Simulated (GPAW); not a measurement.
# Quasiparticle gap of BaO (P6_3/mmc) in GPAW

How does a plane-wave GW calculation on BaO (P6_3/mmc) run from the first input to the gap?

Method: LDA and many-body steps on it, plane waves, in GPAW 26.7.0.

### 1. The starting structure

The structure is hexagonal, space group P6_3/mmc (No. 194). Conventional cell: a = 3.819 Å, b = 3.819 Å, c = 6.654 Å, α = 90.00°, β = 90.00°, γ = 120.00°. Nearest to Ba lie 6 O at 2.76 Å. Nearest to O lie 6 Ba at 2.76 Å. Farther neighbours and most contacts between anions are not listed.

The cell and positions are those that the Materials Project relaxed with its own functionals (PBE, PBE+U or r2SCAN), kept fixed. This is not the form that BaO usually takes at ambient conditions. Spin-orbit coupling is left out unless a step names it.

### 2. Ground state

This step: GPAW 26.7.0; DFT, LDA, plane waves, PAW.

The ground-state density comes first.

run.py reads:

```python
import json
import numpy as np
from gpaw.mpi import world
from ase import Atoms
from gpaw import GPAW, PW, FermiDirac

atoms = Atoms(['Ba', 'Ba', 'O', 'O'],
    cell=[[3.8186334614, 0.0000000000, 0.0000000000],
      [-1.9093167307, 3.3070335853, 0.0000000000],
      [0.0000000000, 0.0000000000, 6.6541991900]],
    scaled_positions=[[0.3333333333, 0.6666666667, 0.2500000000],
      [0.6666666667, 0.3333333333, 0.7500000000],
      [0.0000000000, 0.0000000000, 0.5000000000],
      [0.0000000000, 0.0000000000, 0.0000000000]],
    pbc=(True, True, True))
calc = GPAW(mode=PW(600),
    xc='LDA',
    kpts={'size': (6, 6, 4), 'gamma': True},
    occupations=FermiDirac(0.001),
    nbands=-8,
    convergence={'density': 1e-6, 'bands': -3},
    maxiter=100,
    txt='gs.txt')
atoms.calc = calc
res = {'energy': atoms.get_potential_energy()}
kpts = calc.get_ibz_k_points()
res['kpts'] = kpts
res['eigenvalues'] = [calc.get_eigenvalues(kpt=k) for k in range(len(kpts))]
res['n_electrons'] = calc.get_number_of_electrons()
calc.write('gs.gpw')

if world.rank == 0:
    with open('result.json', 'w') as f:
        json.dump(res, f, default=lambda x: x.tolist())
```

Launch:

```console
$ mpirun -n 4 gpaw python run.py
```

Numbers of over 12 decimals in the logs are rounded to 6 here.

What it wrote:

```text
__  _  _
 | _ |_)|_||  |
 |__||  | ||/\| - 26.7.0

Input parameters:
  mode=PW(ecut=600.0),
  convergence={'density': 1e-06, 'bands': -3},
  kpts=MonkhorstPack(size=(6, 6, 4), gamma=True),
  maxiter=100,
  nbands=-8,
  occupations=Occupations(name='fermi-dirac', width=0.001, fixmagmom=False),
  xc=XC(name='LDA')
  [... matrices ...]
Diagonalizing LCAO Hamiltonian
Converting LCAO to pw mode

             Ba

       O
         Ba

       O

Atoms  # Å, Bohr magnetons
|   | symbol |         x |        y |        z |    initial magnetic moments |
| 0 |     Ba | -0.000000 | 2.204689 | 1.663550 | ( 0.0000,  0.0000,  0.0000) |
| 1 |     Ba |  1.909317 | 1.102345 | 4.990649 | ( 0.0000,  0.0000,  0.0000) |
| 2 |      O |  0.000000 | 0.000000 | 3.327100 | ( 0.0000,  0.0000,  0.0000) |
| 3 |      O |  0.000000 | 0.000000 | 0.000000 | ( 0.0000,  0.0000,  0.0000) |

Unit cell  # Å
| periodic |         x |        y |        z |  lengths |     angles |
|      yes |  3.818633 | 0.000000 | 0.000000 | 3.818633 |  90.000000 |
|      yes | -1.909317 | 3.307034 | 0.000000 | 3.818633 |  90.000000 |
|      yes |  0.000000 | 0.000000 | 6.654199 | 6.654199 | 120.000000 |

Number of symmetries: 12
Symmetry operations  # r_c * U_cc + t_c -> r_c
|    | kind |            matrix            |
|  0 |  σ   |  1, 1, 0,  0,-1, 0,  0, 0, 1 |
|  1 |  S6  |  1, 1, 0, -1, 0, 0,  0, 0,-1 |
|  2 |  E   |  1, 0, 0,  0, 1, 0,  0, 0, 1 |
|  3 |  C2  |  1, 0, 0, -1,-1, 0,  0, 0,-1 |
|  4 |  C2  |  0, 1, 0,  1, 0, 0,  0, 0,-1 |
|  5 |  C3  |  0, 1, 0, -1,-1, 0,  0, 0, 1 |
|  6 |  S6  |  0,-1, 0,  1, 1, 0,  0, 0,-1 |
|  7 |  σ   |  0,-1, 0, -1, 0, 0,  0, 0, 1 |
|  8 |  σ   | -1, 0, 0,  1, 1, 0,  0, 0, 1 |
|  9 |  i   | -1, 0, 0,  0,-1, 0,  0, 0,-1 |
| 10 |  C3  | -1,-1, 0,  1, 0, 0,  0, 0, 1 |
| 11 |  C2  | -1,-1, 0,  0, 1, 0,  0, 0,-1 |

BZ-sampling:
  Number of BZ points: 144
  Number of IBZ points: 24

  Monkhorst-Pack size: [6, 6, 4]
  Monkhorst-Pack shift: [0.083333, 0.083333, 0.125]

K-points  # in reciprocal-cell coordinates
|     |                                coordinates |     weight |
|   0 | (  0.00000000,   0.00000000,   0.00000000) | 0.00694444 |
|   1 | (  0.00000000,   0.00000000,   0.25000000) | 0.01388889 |
|   2 | (  0.00000000,   0.00000000,   0.50000000) | 0.00694444 |
|   3 | (  0.16666667,   0.00000000,  -0.25000000) | 0.04166667 |
|   4 | (  0.16666667,   0.00000000,   0.00000000) | 0.04166667 |
|   5 | (  0.16666667,   0.00000000,   0.25000000) | 0.04166667 |
|   6 | (  0.16666667,   0.00000000,   0.50000000) | 0.04166667 |
|   7 | (  0.33333333,  -0.16666667,   0.00000000) | 0.04166667 |
|   8 | (  0.33333333,  -0.16666667,   0.25000000) | 0.08333333 |
|   9 | (  0.33333333,  -0.16666667,   0.50000000) | 0.04166667 |
| ... |                                            |            |
|  23 | (  0.50000000,   0.50000000,   0.50000000) | 0.02083333 |

Plane wave coefficients: 2834
Cutoff: 600.0 eV

Spin-components: 1 (collinear spins)
Bands:           24
Projectors:      22
Spin-degeneracy: 2
Datatype:        complex128

  Storage: CPU
  Wave functions: 26_072_064 bytes (6_518_016 per core)
  Projectors: 26_072_064 bytes (6_518_016 per core)
  [... matrices ...]
Parallelization:
  kpt:    4
  domain: 1
  band:   1

Density:
  Valence electrons: 32.0
  Components: 1
  Grid points: [24 24 40]
  Charge: 0.0  # |e|

Potential:
  Grid points: [24 24 40]

species:
  Ba:
    name:    Barium
    Z:       56.0
    valence: 10
    core:    46
    charge:  0.0  # [|e|]
    compensation charges:
      type: gauss
      rc: 0.37  # [Å]
      lmax: 2
    cutoffs:
      filter: 2.06  # [Å]
      core: 2.33  # [Å]
    projectors
    | kind |    occ | energy [eV] | rcut [Å] |
    |   5s |  2.000 |     -33.774 |    1.164 |
    |   6s |  2.000 |      -3.346 |    1.164 |
    |   5p |  6.000 |     -18.813 |    1.164 |
    |    p |        |       0.000 |    1.164 |
    |    d |        |       0.000 |    1.164 |
    |    d |        |      27.211 |    1.164 |

    Using partial waves for Ba as LCAO basis

  O:
    name:    Oxygen
    Z:       8.0
    valence: 6
    core:    2
    charge:  0.0  # [|e|]
    compensation charges:
      type: gauss
      rc: 0.21  # [Å]
      lmax: 2
    cutoffs:
      filter: 1.17  # [Å]
      core: 0.83  # [Å]
    projectors
    | kind |    occ | energy [eV] | rcut [Å] |
    |   2s |  2.000 |     -23.752 |    0.688 |
    |   2p |  4.000 |      -9.195 |    0.598 |
    |    s |        |       3.459 |    0.688 |
    |    p |        |      18.016 |    0.598 |
    |    d |        |       0.000 |    0.619 |

    Using partial waves for O as LCAO basis

Reference energy: -446271.363242  # eV

eigensolver:
  PPCG
  Converge bands: -3
  niter=2

density mixing:
  MSR1-Mixer
  Pratt-step length: 0.05
  Maximum mixing coefficient: 0.75
  Old densities: 10
  SVD Regularization: 0.005
  Good broyden scale: 1.0
  Trust region scale: 1.0
  Backstep threshold: 4.0
  History deletion threshold: 6.0
  Fourier metric: weight=20.0, sigma=0.015

occupation numbers:
  Fermi-Dirac:
    width: 0.0010  # eV

poisson solver:
  ecut: 4800.0  # eV

xc functional:
  name: None

Initialization done in: 1.764 s

convergence criteria:
- Maximum integral of absolute [dens]ity change: 1e-06 electrons / valence electron
- Maximum [total energy] change in last 3 cyles: 0.0005 eV / valence electron
- Maximum integral of absolute [eigenst]ate change: 4e-08 eV^2 / valence electron
maximum number of iterations: 100

SCF iterations
|iter     |     time |      energy | eigst |  dens |
|iter:   1|  |  -30.176180 | +1.83 |       |
|iter:   2|  |  -29.083119 | +0.37 | -0.90 |
|iter:   3|  |  -26.626234 | -0.56 | -0.96 |
|iter:   4|  |  -26.511409 | -1.47 | -1.37 |
|iter:   5|  |  -26.473066 | -2.03 | -1.62 |
|iter:   6|  |  -26.471979 | -2.82 | -2.42 |
|iter:   7|  |  -26.472119c| -3.17 | -2.80 |
|iter:   8|  |  -26.471951c| -4.06 | -3.13 |
|iter:   9|  |  -26.471947c| -5.30 | -3.60 |
|iter:  10|  |  -26.471946c| -5.95 | -4.12 |
|iter:  11|  |  -26.471946c| -6.81 | -4.87 |
|iter:  12|  |  -26.471946c| -7.18 | -5.40 |
|iter:  13|  |  -26.471946c| -7.82c| -6.18c|

Converged in 13 steps
SCF loop duration: 4.722 s (0.363 s/step)
Energy contributions relative to reference atoms: (reference = -446271.363242)
  [... matrices ...]
Energy contributions:
  Kinetic:          17.947723
  Coulomb:         -14.018459
  Zero:              0.220857
  External:          0.000000
  Xc:              -30.622068
  Entropy:          -0.000000
  Spinorbit:         0.000000
  ----------------------------
  Free energy:     -26.471946
  Extrapolated:    -26.471946

dipole moment: (-10.717835, -18.563835, -18.676474)  # |e|*Ang

Fermi level: 7.380
Eigenvalues  # (at kpt = [0.000, 0.000, 0.000])
| band index |      eig [eV] | occ [0-2] |
|          0 |       -19.004 |     2.000 |
|        ... |               |           |
|          8 |        -3.405 |     2.000 |
|          9 |        -3.371 |     2.000 |
|         10 |         4.727 |     2.000 |
|         11 |         5.918 |     2.000 |
|         12 |         5.918 |     2.000 |
|         13 |         6.040 |     2.000 |
|         14 |         6.040 |     2.000 |
|         15 |         6.910 |     2.000 |
|         16 |         9.842 |     0.000 |
|         17 |        10.720 |     0.000 |
|         18 |        10.970 |     0.000 |
|         19 |        12.021 |     0.000 |
|         20 |        12.021 |     0.000 |
|         21 |        13.226 |     0.000 |
|         22 |        13.226 |     0.000 |
|         23 |        13.956 |     0.000 |

Gap: 2.300 eV
Transition (v -> c):
  (s=0, k=0, n=15, [0.00, 0.00, 0.00]) -> (s=0, k=21, n=16, [0.50, 0.50, 0.00])
Direct/indirect transitions are different
Direct gap: 2.367 eV
Transition at: (s=0, k=21, n=15, [0.50, 0.50, 0.00])
# Writing to gs.gpw (mode='')
  [... matrices ...]
```

Elapsed: 8.1 s, on 4 MPI ranks of Intel Xeon 6975P-C (Granite Rapids), shared host; peak memory 0.76 GiB; 31 s of CPU time.

Numbers from this step:

```
total energy               : -26.47 eV
gap                        : 2.300 eV
k of the valence top       : 0, 0, 0
k of the conduction bottom : 0.5, 0.5, 0
least direct gap           : 2.367 eV
```

The gap is indirect, with the least direct gap 0.07 eV higher.

### 3. Empty states on the mesh, 3×3×2 mesh, 146 bands

The sums over transitions need many empty states on a uniform mesh; this step solves for them.

run.py reads:

```python
import json
import numpy as np
from gpaw.mpi import world
from gpaw import GPAW

calc = GPAW('gs.gpw').fixed_density(kpts={'size': (3, 3, 2), 'gamma': True},
    nbands=170,
    convergence={'bands': 146},
    txt='nscf.txt')
calc.write('full.gpw', mode='all')
res = {}
kpts = calc.get_ibz_k_points()
res['kpts'] = kpts
res['eigenvalues'] = [calc.get_eigenvalues(kpt=k) for k in range(len(kpts))]
res['n_electrons'] = calc.get_number_of_electrons()

if world.rank == 0:
    with open('result.json', 'w') as f:
        json.dump(res, f, default=lambda x: x.tolist())
```

Launch:

```console
$ mpirun -n 4 gpaw python run.py
```

What it wrote:

```text
Diagonalizing LCAO Hamiltonian
Converting LCAO to pw mode
convergence criteria:
- Maximum integral of absolute [eigenst]ate change: 4e-08 eV^2 / valence electron
maximum number of iterations: 100

SCF iterations
|iter     |     time |      energy | eigst |  dens |
|iter:   1|  |             | +4.27 |       |
|iter:   2|  |             | +3.11 |       |
|iter:   3|  |             | +2.02 |       |
[...]
|iter:  12|  |             | -5.86 |       |
|iter:  13|  |             | -6.64 |       |
|iter:  14|  |             | -7.44c|       |
SCF steps: 14
  __  _  _
 | _ |_)|_||  |
 |__||  | ||/\| - 26.7.0

Input parameters:
  mode=PW(ecut=600.0),
  convergence={'bands': 146},
  gpts=array([24, 24, 40]),
  kpts=MonkhorstPack(size=(3, 3, 2), gamma=True),
  maxiter=100,
  nbands=170,
  occupations=Occupations(name='fermi-dirac', width=0.001, fixmagmom=False),
  parallel={},
  xc=XC(name='LDA')
# Writing to full.gpw (mode='all')
  [... matrices ...]

timing:  # [seconds]
  Total: 0.076  # ━━━━━━━━━━━━━━━━━━━━━━━━━━━━━━━━━━━━━━━━━━━━━━━━━━━━━━━━━━━
```

Run time: 15 s. Hardware: 4 MPI ranks; peak memory 0.81 GiB.

This step gave:

```
gap                                                           : 2.568 eV
k of the valence top                                          : 0, 0, 0
k of the conduction bottom                                    : 0.3333, 0, 0
least direct gap                                              : 2.715 eV
k points computed                                             : 6
lowest point of the top converged band, above the valence top : 69.1145 eV
```

On this mesh the gap is 2.568 eV. The earlier step found 2.300 eV, so this mesh misses an edge.

### 4. Screening and self-energy, 3×3×2 mesh, 136 bands, screening to 80 eV

G0W0 replaces the xc potential by the self-energy, built once from these orbitals. Only a window of levels is corrected, while the sums run over the empty bands that the input names.

This step: G0W0 on LDA, plane waves, PAW.

run.py reads:

```python
import json
import numpy as np
from gpaw.mpi import world
from gpaw.response.g0w0 import G0W0

gw = G0W0('full.gpw',
    filename='gw',
    kpts=[0, 2],
    bands=(14, 18),
    ecut=80,
    nbands=136,
    integrate_gamma='WS',
    ppa=True)
gw.calculate()
res = {mode: {k: v for k, v in r.items() if k != 'sigma_eskwn'}
       for mode, r in gw.all_results.items()}

if world.rank == 0:
    with open('result.json', 'w') as f:
        json.dump(res, f, default=lambda x: x.tolist())
```

Launch:

```console
$ mpirun -n 4 gpaw python run.py
```

What it wrote:

```text
Using integrator: PointIntegrator
FrequencyGridDescriptor(from 0.000+0.000j to 0.000+27.211j eV, 2 points)
Nonperiodic BCs:  [False False False]
Using integrator: PointIntegrator
FrequencyGridDescriptor(from 0.000+0.000j to 0.000+27.211j eV, 2 points)
Nonperiodic BCs:  [False False False]
  ___  _ _ _
 |   || | | |
 | | || | | |
 |__ ||_____|
 |___|

BZ k-points: Symmetries present (total): 12

  [... matrices ...]
18 k-points: 3 x 3 x 2 Monkhorst-Pack grid + [0.000000,0.000000,1/4]
6 k-points in the irreducible part of the Brillouin zone
       k-points in crystal coordinates                weights
   0:     0.00000000    0.00000000    0.00000000          1/18
   1:     0.00000000    0.00000000    0.50000000          1/18
   2:     0.33333333    0.00000000    0.00000000          6/18
   3:     0.33333333    0.00000000    0.50000000          6/18
   4:     0.33333333    0.33333333    0.00000000          2/18
   5:     0.33333333    0.33333333    0.50000000          2/18

Distributing spins, k-points and bands (1 x 2 x 4) over 4 processes
Number of blocks: 1

Quasi particle states:
k-points (IBZ indices): [0, 2]
Band range: (14, 18)
  [... matrices ...]
Computational parameters:
Plane wave cut-off: 80 eV
Number of bands: 136
Coulomb cutoff: None
Broadening: 0.1 eV

fxc modes: GW
Kernel: RPA
Using Godby-Needs plasmon-pole approximation:
  Fitting energy: i*E0, E0 = 1.000 Hartree
Summing all q:

Calculating screened Coulomb potential
No Coulomb truncation
FrequencyGridDescriptor(from 0.000+0.000j to 0.000+27.211j eV, 2 points)
Removing empty qpoint cache files...

Calculating chi0 body with:
    Ground state adapter containing:
    Number of spins: 1
    Number of kpoints: 18
    Number of irreducible kpoints: 6
    Number of completely occupied states: 16
    Number of partially occupied states: 16
    Occupied states memory: 5.625 M / cpu

    Linear response parametrization:
    q_c: [0.0, 0.0, 0.0]
    Number of frequency points: 2
    Planewave cutoff: 80.0
    Number of bands: 136
    Number of planewaves: 135
    Broadening (eta): 1e-06
    comm.size: 4
    kncomm.size: 4
    blockcomm.size: 1

    Memory estimate of potentially large arrays:
        chi0_wGG: 0.556183 M / cpu
Integrating chi0 body.

Symmetries of q_c:
    Direct symmetries (Uq -> q): 12
    Indirect symmetries (TUq -> q): 0
In total 12 allowed symmetries.

  [... matrices ...]
6 groups of equivalent kpoints. 66.666667% reduction.

Integral kind: response function
Integrating chi0 head and wings.

Symmetries of q_c:
    Direct symmetries (Uq -> q): 12
    Indirect symmetries (TUq -> q): 0
In total 12 allowed symmetries.

  [... matrices ...]
6 groups of equivalent kpoints. 66.666667% reduction.

Integral kind: response function wings

Calculating chi0 body with:
    Ground state adapter containing:
    Number of spins: 1
    Number of kpoints: 18
    Number of irreducible kpoints: 6
    Number of completely occupied states: 16
    Number of partially occupied states: 16
    Occupied states memory: 5.625 M / cpu

[... the further q-points ...]

Results:
f:      Occupation numbers
eps:     KS-eigenvalues [eV]
vxc:     KS vxc [eV]
exx:     Exact exchange [eV]
sigma:   Self-energies [eV]
dsigma:  Self-energy derivatives
Z:       Renormalization factors
qp:      QP-energies [eV]

k-point 0 (0): (0.000, 0.000, 0.000)                GW
band       f     eps     vxc     exx   sigma  dsigma       Z      qp
                                                                   GW
  14   1.000   6.040 -18.847 -23.913   4.645  -0.327   0.753   5.723
  15   1.000   6.910 -19.995 -24.660   4.464  -0.316   0.760   6.756
  16   0.000   9.842 -11.048  -6.228  -3.795  -0.186   0.843  10.707
  17   0.000  10.720 -12.889  -8.188  -3.370  -0.218   0.821  11.813

k-point 1 (2): (0.333, 0.000, 0.000)                GW
band       f     eps     vxc     exx   sigma  dsigma       Z      qp
                                                                   GW
  14   1.000   6.481 -19.472 -24.278   4.464  -0.315   0.761   6.221
  15   1.000   6.762 -19.959 -24.688   4.484  -0.316   0.760   6.575
  16   0.000   9.477 -10.801  -5.919  -3.764  -0.185   0.844  10.420
  17   0.000  11.606 -13.793  -8.873  -3.449  -0.221   0.819  12.811
```

Run time: 15 s. Hardware: 4 MPI ranks; peak memory 1.3 GiB; 60 s of CPU time.

This step gave:

```yaml
g0w0_gap_on_the_points_computed: 3.664 eV
least_direct_g0w0_gap_on_the_computed_points: 3.845 eV
z_at_the_valence_top: 0.7598
z_at_the_conduction_bottom: 0.8439
starting_gap_on_the_mesh: 2.568 eV
k_of_the_valence_top: 0, 0, 0
k_of_the_conduction_bottom: 0.3333, 0, 0
```

The gap on the mesh goes from 2.57 eV to 3.66 eV, a correction of +1.10 eV. The start differs from the 2.30 eV found before because the two sample other k points.

Limits: finite bands, cutoff and mesh; no spin-orbit coupling; coarse k mesh. v1 is the top filled band, c1 the lowest empty one. Levels before and after the correction, in eV, zero at the valence-band top of each column:

```csv
,conduction bottom,valence top
Kohn-Sham,2.57,0.00
G0W0,3.66,0.00
```

```csv
,level,energy (eV)
Kohn-Sham,Γ v2,-0.869
Kohn-Sham,Γ v1,0.000
Kohn-Sham,Γ c1,2.932
Kohn-Sham,Γ c2,3.810
Kohn-Sham,(0.333 0 0) v2,-0.428
Kohn-Sham,(0.333 0 0) v1,-0.148
Kohn-Sham,(0.333 0 0) c1,2.568
Kohn-Sham,(0.333 0 0) c2,4.697
G0W0,Γ v2,-1.033
G0W0,Γ v1,0.000
G0W0,Γ c1,3.950
G0W0,Γ c2,5.057
G0W0,(0.333 0 0) v2,-0.536
G0W0,(0.333 0 0) v1,-0.181
G0W0,(0.333 0 0) c1,3.664
G0W0,(0.333 0 0) c2,6.054
```

### 5. Where the time went

Times are wall times on 4 MPI ranks of Intel Xeon 6975P-C (Granite Rapids), shared host, good to a factor of about two.

| step | time | share | memory (GiB) |
| --- | --- | --- | --- |
| ground state | 8.1 s | 21 % | 0.76 |
| empty states on the mesh | 15 s | 39 % | 0.81 |
| screening and self-energy | 15 s | 40 % | 1.3 |

### 6. What came out

```
LDA gap                              : 2.30 eV, indirect
G0W0 gap on the mesh                 : 3.66 eV
G0W0 gap over the zone (rigid shift) : 3.40 eV
GW settings                          : 3×3×2 mesh, 136 bands, screening to 80 eV, Godby-Needs plasmon pole
known limits                         : not at the basis limit; no spin-orbit coupling; coarse k mesh
```

G0W0 moves the gap on the mesh from 2.57 eV to 3.66 eV (+1.10 eV), with Z of 0.76 and 0.84 at the edges. The mesh misses the band edges by 0.27 eV in all; a rigid shift gives 3.40 eV for the zone. Only 2 of the mesh's irreducible points were corrected, so a valley elsewhere could overtake. Bands and cutoff are finite, so the gap is not at the basis limit. The miss can reach some tenths of an eV and take either sign; the mesh is an error of its own. These stock PAW sets were not made for GW. In the G0W0 run levels were corrected at 2 k points alone, so a gap called «on the mesh» is the least over those, and an edge elsewhere would be missed. A denser mesh or path gives a starting gap of 2.30 eV: the GW mesh misses a band edge, so its gaps are not the fundamental one. The 3×3×2 mesh is coarse for this cell, which bears on the long-range parts of exchange and screening. The many-body steps are scalar-relativistic: spin-orbit coupling is not in them.

[Paths, hosts, dates, memory and timing lines, banners, echoed tables and standing remarks are left out of the program output.]

[Logs are printed without paths, hosts, clocks, repeated set-up lines and the standing remarks that a program may print on its own settings, such as how far it seeks lower states.]

[Runs of the session that timed out or met a known fault of the program may be left out.]

[Hosts, paths, dates, database ids (printed as entryN), source tags and the programs' standing remarks are cut or masked in the printed files.]
